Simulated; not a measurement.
## Second-order optical response of MgTe

Aim: the second-order susceptibility of MgTe, which has no centre of inversion.

Main program and level: unnamed code; DFT, PBE, plane-wave PAW, default files, scalar-relativistic, independent-particle optical response without local fields.

## Step 1: Set-up

Symmetry: P6_3mc, No. 186, hexagonal system. Conventional cell: a = 4.520 Å, b = 4.520 Å, c = 7.330 Å, α = 90.00°, β = 90.00°, γ = 120.00°. Te has 4 Mg at 2.74 to 2.82 Å nearest. Nearest to Mg lie 4 Te at 2.74 to 2.82 Å. Farther neighbours and most contacts between anions are not listed.

Coordinates:

```cif
data_structure
_symmetry_space_group_name_H-M 'P 1'
_symmetry_Int_Tables_number 1
_cell_length_a 4.5200
_cell_length_b 4.5200
_cell_length_c 7.3300
_cell_angle_alpha 90.000
_cell_angle_beta 90.000
_cell_angle_gamma 120.000
_cell_volume 129.69
loop_
_atom_site_label
_atom_site_type_symbol
_atom_site_fract_x
_atom_site_fract_y
_atom_site_fract_z
_atom_site_occupancy
Te1 Te 0.66667 0.33333 0.88500 1
Te2 Te 0.33333 0.66667 0.38500 1
Mg3 Mg 0.66667 0.33333 0.50000 1
Mg4 Mg 0.33333 0.66667 0.00000 1
```

## Step 2: Ground state and bands

The self-consistent density comes first; it also tells whether there is a gap, which decides the occupations and the need for a Drude term.

This step: DFT, PBE, plane-wave PAW, default files, scalar-relativistic, ground state.

Input file input.yaml:

```yaml
crystal:
  lattice:
    - [4.52, 0.0, 0.0]
    - [-2.26, 3.9144348251, 0.0]
    - [0.0, 0.0, 7.33]
  atoms:
    - { symbol: Te, position: [0.6666666667, 0.3333333333, 0.885] }
    - { symbol: Te, position: [0.3333333333, 0.6666666667, 0.385] }
    - { symbol: Mg, position: [0.6666666667, 0.3333333333, 0.5] }
    - { symbol: Mg, position: [0.3333333333, 0.6666666667, 0.0] }
kpoints:
  mp_grid: { grid: [6, 6, 3] }
  band_path:
    path:
      - [[0.0, 0.0, 0.0], [0.5, 0.0, 0.0], [0.33333333, 0.33333333, 0.0], [0.0, 0.0, 0.0], [0.0, 0.0, 0.5], [0.5, 0.0, 0.5], [0.33333333, 0.33333333, 0.5], [0.0, 0.0, 0.5]]
      - [[0.5, 0.0, 0.5], [0.5, 0.0, 0.0]]
      - [[0.33333333, 0.33333333, 0.0], [0.33333333, 0.33333333, 0.5]]
    npoints: 6
scf:
  occupations: { method: fermi_dirac, width: 0.05 }
  n_extra_bands: 8
hamiltonian:
  xc: pbe
  pseudopotentials: { kind: paw }
output:
  forces: true
  stress: true
  populations: true
  write_bands: true
  write_density: true
  write_potential: true
  elf: true
  volumetric_format: npy
```

Started as:

```sh
dft run input.yaml --threads 4 --pin off --max-ram 8192MiB --backend cpu --events-out ev --progress --plain --runs-dir out
```

Numbers of over 12 decimals in the logs are rounded to 6 here.

The program printed:

```text
[...]
Crystal: 4 atoms, lattice volume = 129.691 Å³
Basis set: ecut = 420 eV, 2539 PW (Γ), exchange–correlation on 64×64×100 points (8 copies of the dense FFT grid, shifted against one another)
Bands: 34, of which v1, the nominal top of the filled ones, is band 26 counted from 1 (25 counted from 0)
[...]
Space group: P63mc (ITA 186), of the structure as read, at distance tolerance 5.1e-5 Å
k-points: 14 of 108 (time reversal used)
[...]
preconditioner: auto → Resta (q_TF=auto, 2.343 Å⁻¹)  ε∞=3.0  [insulator: Δε(μ)=2.552 eV  Ē_g=9.287 eV  σ=0.050 eV  W_gap=1.00  n_scr=22 (ndim 8)  ℏωp=13.0 eV  f_vac=0.097  D(μ)=0.00/eV (n_scr^D=0)  ε∞_Penn≈3.0]
[...]
SCF 1 converged in 6 iterations: F = -17810.976780 eV  dr2 = 2.22e-8
[...]
SCF converged after 6 iterations
Free energy (F): -17810.976780 eV
[...]
Fermi energy:    6.110065 eV
[...]
```

The job ended after 4.8 s (4 threads of AMD EPYC 7R43, shared host; peak memory 0.53 GiB).

Read-outs, printed or worked out from the files:

- free energy: -17810.9768 eV
- Fermi energy: 6.110 eV
- gap by band count: 2.561 eV
- electrons: 52
- symmetry operations: 12
- pressure: 2.414 GPa
- gap on the k-mesh: 2.561 eV
- volume: 129.7 Å³
- gap on the path: 2.561 eV
- least direct gap on the path: 2.561 eV

There is a gap, 2.56 eV on the path. The cell is left with a pressure of 2.4 GPa and forces up to 0.23 eV/Å, as it stands unrelaxed at this level.

## Step 3: Spectrum

The spectrum is a sum over vertical transitions between filled and empty bands at the fixed density, so many empty bands are needed.

This step: DFT, PBE, plane-wave PAW, default files, scalar-relativistic, independent-particle optical response without local fields.

input.yaml, the sections that differ from step 2:

```yaml
kpoints:
  mp_grid: { grid: [6, 6, 3] }
scf:
  occupations: { method: fixed }
output:
  optics:
    e_range: [0, 22]
    de: 0.05
    sigma: 0.1
    nscf_kmesh: { grid: [9, 9, 5] }
    bands: { spectra_wanted_up_to: 22 }
# crystal, hamiltonian: as in step 2
```

The program printed:

```text
[...]
Crystal: 4 atoms, lattice volume = 129.691 Å³
Basis set: ecut = 420 eV, 2539 PW (Γ)
Bands: 32, of which v1, the nominal top of the filled ones, is band 26 counted from 1 (25 counted from 0)
Symmetry: 12 space group operations
[...]
k-points: 14 of 108 (time reversal used)
[...]
SCF iter   1: F=—  HF=-17810.979434 eV  |F-HF|=—  |Δ(HF+E_count)|=         —  Δρ=7.68e-4  dr2=1.44e-3  ethr=1.77e-3  ⟨swp⟩=5.0  Hψ=1768  notcnv=0  defer=51
[...]
SCF iter  10: F=-17810.976778 eV  HF=-17810.976778 eV  |F-HF|=7.28e-12  |Δ(HF+E_count)|=  5.46e-11  Δρ=2.61e-8  dr2=1.52e-12  ethr=1.00e-12  ⟨swp⟩=10.4  Hψ=2157  notcnv=0
SCF 1 converged in 10 iterations: F = -17810.976778 eV  dr2 = 1.52e-12
[...]
NSCF: frozen V_eff on 36 k-points
[...]
output.optics: what the bands over the 93 summed would add to eps1, eps2 and the energy-loss function is held between a lower and an upper bound (5 Lanczos steps). eps1, eps2 and their loss function (loss_summed_bands) are given on every row as the summed bands alone make them. Along an axis, on a row where the two bounds hold the loss function to about 1 % of the greater of itself and 0.5 % of |1/eps|, its cell (loss_completed) is given, with the completed eps1 and eps2 that it is formed of (a cell that is left empty reads nan in the table and null in the record). The two bounds hold it so along every axis on all 441 rows up to 22.000 eV. [rest of the remark cut]
SCF converged after 10 iterations
Free energy (F): -17810.976778 eV
[...]
Internal energy: -17810.976778 eV  (E = F + TS)
E sigma→0 (E₀):  -17810.976778 eV
Fermi energy:    4.819026 eV
[...]
--- Band table (eV; the first three rows and the last of 14) ---
  k-point 0: bands = [... 22 lower, 4.1667, 4.6677, 4.6677, 4.8190, 7.3804, 7.7336, 10.0365, 10.0365, ... 2 higher]
  k-point 1: bands = [... 22 lower, 4.2821, 4.2821, 4.5317, 4.5317, 8.0156, 8.2943, 10.1087, 10.1087, ... 2 higher]
  k-point 2: bands = [... 22 lower, 3.7198, 3.9259, 4.5608, 4.6789, 8.2885, 8.4615, 9.7913, 10.3419, ... 2 higher]
  k-point 13: bands = [... 22 lower, 2.4286, 2.9229, 3.9294, 3.9294, 9.0320, 9.0320, 9.1182, 10.6445, ... 2 higher]
```

Elapsed: 92 s, on 4 threads; peak memory 1.6 GiB; 6 min of CPU time.

This step gave:

* electronic dielectric constant ε∞, mean over x, y and z (by symmetry where fewer were run): 6.075
* absorption onset, first axis (α over 10⁴ cm⁻¹, or the direct gap if that lies higher): 2.743 eV
* main peak of Im epsilon, first axis: 4.566 eV
* centre of weight of the strongest loss peak in the window: 14.13 eV
* photocurrent from vertical transitions in a film 500 nm thick on a perfect mirror (two passes), AM1.5G, no front reflection, all carriers collected: 3.777 mA/cm²
* least direct gap on the mesh: 2.561 eV
* bands summed: 93
* spectra valid up to: 31.35 eV
* program's estimate of the k-sum error in Im epsilon: 0.07 %
* electrons in the f-sum: 31.55

The Im ε has structure finer than the step of the table below, so its rows give means over 1 eV, whole bins alone (the curve runs from 0 to 22 eV). Peaks (eV: height): E ∥ x or y 4.5: 21.4; E ∥ z 4.5: 19.0, 5.2: 13.2.

The Im ε by photon energy; means over each step:

```
photon energy (eV)  E ∥ x or y    E ∥ z
                 1           0        0
                 2           0  0.00202
                 3       0.586    0.858
                 4        7.67     10.2
                 5        13.2     11.7
                 6        8.73     8.15
                 7        5.30     5.00
                 8        2.73     2.70
                 9        1.45     1.35
                10       0.869    0.906
                11       0.531    0.623
                12       0.428    0.458
                13       0.458    0.371
                14       0.343    0.328
                15       0.341    0.338
                16       0.257    0.252
                17       0.196    0.216
                18       0.157    0.169
                19       0.130    0.132
                20       0.106   0.0937
                21      0.0824   0.0687
```

## Step 4: Second-order susceptibility

Perturbation theory gives the static χ(2) as a third derivative of the energy, with local fields and without empty bands; it vanishes with a centre of inversion.

This step: DFT, PBE, plane-wave PAW, default files, scalar-relativistic, static second-order response by perturbation theory.

input.yaml: that of step 3 with these lines changed.

```diff
@@ -17,8 +17,3 @@
   pseudopotentials: { kind: paw }
-output:
-  optics:
-    e_range: [0, 22]
-    de: 0.05
-    sigma: 0.1
-    nscf_kmesh: { grid: [9, 9, 5] }
-    bands: { spectra_wanted_up_to: 22 }
+dielectric:
+  raman: true
```

The program printed:

```text
[...]
Crystal: 4 atoms, lattice volume = 129.691 Å³
Basis set: ecut = 420 eV, 2539 PW (Γ), exchange–correlation on 64×64×100 points (8 copies of the dense FFT grid, shifted against one another)
Bands: 32, of which v1, the nominal top of the filled ones, is band 26 counted from 1 (25 counted from 0)
[...]
k-points: 34 of 108 (irreducible under 2 space group operations, time reversal used)
[...]
SCF 1 converged in 9 iterations: F = -17810.976780 eV  dr2 = 2.31e-11
[...]
DFPT response loops at Γ: preconditioner auto → Resta (q_TF=auto, 2.343 Å⁻¹)  ε∞=4.8 (no band partly filled); β = 1.00, the filter's whole step (`scf.mixing.beta` (0.50) is not read by the response loops at its default; to damp them type it under 1.00, their step now; it binds the ground state too); Broyden in place of MSR1
[...]
Bands: 27, of which v1, the nominal top of the filled ones, is band 26 counted from 1 (25 counted from 0)
k-points: 90
[...]
SCF 1 converged in 6 iterations: F = -17810.966998 eV  dr2 = 4.72e-11
[...]
SCF converged after 9 iterations
Free energy (F): -17810.976780 eV
[...]
Fermi energy:    4.819068 eV
[...]
ε∞ (high-frequency dielectric tensor):
[...]
solved inside a basis spanned on kpoints, on 10×10×6 k-points transformed towards the longest dipole: ε∞ is read to err by 2.1e-2, Z* by 2.1e-2 e (field_mesh: kpoints solves on kpoints); Z* is corrected for what the basis lacks
[...]
```

It took 6.6 min on 4 threads; peak memory 2.2 GiB.

Read-outs, printed or worked out from the files:

| Quantity | Value |
| --- | --- |
| largest chi(2) component at low energy | 24.14 pm/V |

Static second-order susceptibility; symmetry ties some of these components together. Chi2, by row:

```
component  χ(2) (pm/V)  d (pm/V)
      xxz        -12.5     -6.25
      yyz        -12.5     -6.25
      zzz        24.14     12.07
```

## Step 5: Summary of results

```yaml
gap_on_the_path: 2.56 eV
least_direct_gap_on_the_path: 2.56 eV
electronic_dielectric_constant_eps_infinity_mean_over_x_y_and_z_by_symmetry_where_fewer_were_run_independent_particles: 6.08
absorption_onset_first_axis_alpha_over_1e4_cm_minus1_or_the_direct_gap_if_that_lies_higher: 2.74 eV
main_peak_of_im_epsilon_first_axis: 4.57 eV
centre_of_weight_of_the_strongest_loss_peak_in_the_window_first_axis: 14.1 eV
photocurrent_from_vertical_transitions_in_a_film_500_nm_thick_on_a_perfect_mirror_two_passes_am1p5g_no_front_reflection_all_carriers_collected: 3.78 mA/cm²
largest_chi_2_component_at_low_energy_second_order_susceptibility: 24.1 pm/V
```

What this shows: The largest component at low energy is 24.1 pm/V. In the base spectrum excitons and phonon-assisted transitions are missing, and so are local fields; PBE gaps are as a rule too small, which pulls the onset down and ε∞ up. In the base run ε includes the program's bounded estimate of what the bands above those summed add. Spin-orbit coupling is left out although heavy atoms are present.

[Logs are printed without paths, hosts, clocks, repeated set-up lines and the standing remarks that a program may print on its own settings, such as how far it seeks lower states.]

[Hosts, paths, dates, database ids (printed as entryN), source tags and the programs' standing remarks are cut or masked in the printed files.]
